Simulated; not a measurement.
**VOF2: the spin model worked by hand**

The couplings of VOF2 come from one DFT run. What ordering temperature do they give in mean field, and can the program's values be reproduced by hand?

Method: PBE with U = 3.2 eV on V d; plane-wave spin-polarised DFT, collinear, default PAW files, exchange couplings from one run's states.

## Step 1: The starting structure

It takes space group C2 (No. 5, monoclinic). The conventional cell has a = 10.115 Å, b = 3.732 Å, c = 3.085 Å, α = 90.00°, β = 107.03°, γ = 90.00°. Nearest to V lie 2 O at 1.68 to 2.05 Å and 4 F at 1.99 Å. Nearest to O lie 2 V at 1.68 to 2.05 Å. F has 2 V at 1.99 Å nearest. Farther neighbours and most contacts between anions are not listed.

## Step 2: What the run gave

input.yaml

```yaml
crystal:
  lattice:
    - [10.115462358, -3.7318661154, 0.0]
    - [10.115462358, 0.0, 0.0]
    - [-0.9037214235, 0.0, 2.9498066223]
  atoms:
    - { symbol: V, position: [0.5311365, 0.9688635, 0.0], spin: 0.8 }
    - { symbol: V, position: [0.0311365, 0.9688635, 0.0], spin: -0.8 }
    - { symbol: O, position: [0.9817535, 0.5182465, 0.0] }
    - { symbol: O, position: [0.4817535, 0.5182465, 0.0] }
    - { symbol: F, position: [0.977271, 0.89373875, 0.37618525] }
    - { symbol: F, position: [0.477271, 0.89373875, 0.37618525] }
    - { symbol: F, position: [0.977271, 0.15171925, 0.62381475] }
    - { symbol: F, position: [0.477271, 0.15171925, 0.62381475] }
magnetization:
  spin_polarized: true
kpoints:
  mp_grid: { grid: [4, 8, 10] }
  band_path:
    path:
      - [0.0, 0.0, 0.0]
      - [-0.5, 0.0, 0.0]
      - [-1.0, -0.5, 0.0]
      - [-0.5, -0.5, 0.0]
      - [0.0, 0.0, 0.0]
      - [0.0, 0.0, -0.5]
      - [-0.5, 0.0, -0.5]
    npoints: 11
hamiltonian:
  xc: pbe
  hubbard:
    sites: [{ species: V, l: d, u_eff: 3.2, starting_ns: occupation_matrices }]
scf:
  occupations: { method: fermi_dirac, width: 0.1 }
  lower_state_search: "off"
output:
  write_bands: true
  eigenstates:
    nscf_kmesh: { grid: [4, 8, 10] }
    top_band: c66
    exchange_couplings: { magnetic: [{ species: V }] }
checkpoint:
  read: ground.run
```

Started as:

```bash
dft run input.yaml --threads 2 --pin off --max-ram 5120MiB --backend cpu --events-out ev --progress --plain --runs-dir out
```

Numbers of over 12 decimals in the logs are rounded to 6 here.

Output:

```text
[...]
k-point 0 ↑: bands = [... 29 lower, 1.3585, 1.8654, 1.9685, 2.3748, 4.6901, 4.8896, 5.6324, 5.7842, ... 5 higher]
  k-point 1 ↑: bands = [... 29 lower, 1.3877, 1.7547, 1.8792, 2.3516, 4.6924, 4.8517, 5.6088, 5.7450, ... 5 higher]
  k-point 2 ↑: bands = [... 29 lower, 1.4568, 1.4949, 1.6505, 2.2966, 4.7159, 4.7643, 5.6054, 5.6534, ... 5 higher]
  k-point 105 ↓: bands = [... 29 lower, 1.0397, 1.4981, 1.5955, 1.9085, 4.6121, 4.8343, 5.4774, 5.7455, ... 5 higher]
Occupation matrices written to <dir>
[key lines of the parts left out:]
SCF converged after 12 iterations
Magnetization: 0.0000 μB (33.0000 up, 33.0000 down)
Free energy (F): -10192.912796 eV
Fermi energy:    3.557701 eV
```

Wall time 28 min (2 threads of Arm Neoverse V2, shared host); peak memory 2.3 GiB; 55 min of CPU time.

This run about the antiferromagnetic state, at constrained moments, gave the couplings below. The convention is E = −Σ J_ij e_i·e_j over ordered pairs of unit vectors, so every pair counts twice and J > 0 favours parallel moments. The V atoms that carry the moments see the same couplings, so one of them stands for all; s is +1 for neighbours whose moment is parallel in this state and −1 for opposed ones.

```tsv
distance (Å)	neighbours z	s	J (meV)
3.09	2	+1	2.04
3.73	2	+1	0.347
4.84	4	+1	0.0777
```

Shells beyond 4.84 Å are left out: from this cut on the running sum stays, over the next shells, within 2.5 % of the sum out to 11.9 Å, so closeness to the program's value is partly built in; the exercise shows the formula.

## Step 3: The molecular field

In mean field each spin sees h = 2 J₀ m along its own direction, with J₀ = Σ z s J (the 2 comes from counting each pair twice). For classical unit spins m = coth x − 1/x with x = h/k_BT, which is x/3 for small x, so order sets in at k_BT = 2 J₀/3.

| distance (Å) | z × s × J | term (meV) | running J₀ (meV) | 2 J₀/3k_B (K) |
| --- | --- | --- | --- | --- |
| 3.09 | 2 × (+1) × (2.04) | 4.08 | 4.08 | 31.6 |
| 3.73 | 2 × (+1) × (0.347) | 0.694 | 4.77 | 36.9 |
| 4.84 | 4 × (+1) × (0.0777) | 0.311 | 5.08 | 39.3 |

With k_B = 0.08617 meV/K: T = 2 × 5.085 / (3 × 0.08617) = 39.3 K. The program, summing all shells, gives 39.3 K.

## Step 4: A check against total energies

The energy of a collinear order is −Σ z s J a spin, with the signs s of that order. Summed by program over every pair out to 11.9 Å, against the free energies of self-consistent runs at a smearing of 0.1 eV (meV a magnetic atom, above «antiferro q=(1/2,1/2,0) +−»; q in fractions of the reciprocal vectors of the smallest cell):

| typed order | from the couplings | self-consistent | largest moment (μB) |
| --- | --- | --- | --- |
| ferro + | 0.0455 | 0.0689 | 0.80 |
| antiferro q=(1/2,1/2,1/2) +− | 8.84 | 6.92 | 0.79 |
| antiferro q=(0,0,1/2) +− | 8.83 | 6.99 | 0.79 |
| antiferro q=(0,1/2,1/2) +− | 9.56 | 7.39 | 0.79 |

## Step 5: What came out

| Item | Value |
| --- | --- |
| J₀ from the table | 5.08 meV |
| mean-field temperature by hand | 39.3 K |
| mean-field temperature of the program | 39.3 K |

The table gives J₀ = 5.08 meV and a mean-field temperature of 39.3 K, 0.094 % from the program's value. Summed by distance, the neighbours at 3.09 Å support the order most, with 4.08 meV. The couplings miss the energies of the other orders by up to 34 %; leaving out the last 1 Å of pairs moves the sums by under 0.01 meV. Couplings as large as those listed do not join the spins in all three directions, so the real order hangs on weaker ones, and an isotropic model of layers or chains alone would not order above 0 K. Fluctuations lower the estimate: 13.1 K by Tyablikov, against 39.3 K in mean field.

**Limits.** This exercise is set only for crystals whose listed pairs give the program's mean-field value within 4 %, so that agreement is no test of the method. Temperatures are for classical spins of fixed length. The cell is a computed entry of a database, at its computed volume; whether it is the phase that this substance takes at low temperature was not checked, so the results belong to this structure alone. Left out of this account: 1 Monte Carlo run that failed a check (kept pairs that miss the full mean field or do not join the spins in all directions, a cold end out of equilibrium, or a doubtful anisotropy). The program's own search for lower states was off in the run that this rests on.

[Logs and program files are shortened in this print: banners, set-up blocks, solver, clock and traceback lines can be left out without a mark of their own.]

[Logs are printed without paths, hosts, clocks, repeated set-up lines and the standing remarks that a program may print on its own settings, such as how far it seeks lower states.]

[Hosts, paths, dates, database ids (printed as entryN), source tags and the programs' standing remarks are cut or masked in the printed files.]

[Where a cell is said to come from a database of computed structures, the database is the Materials Project.]
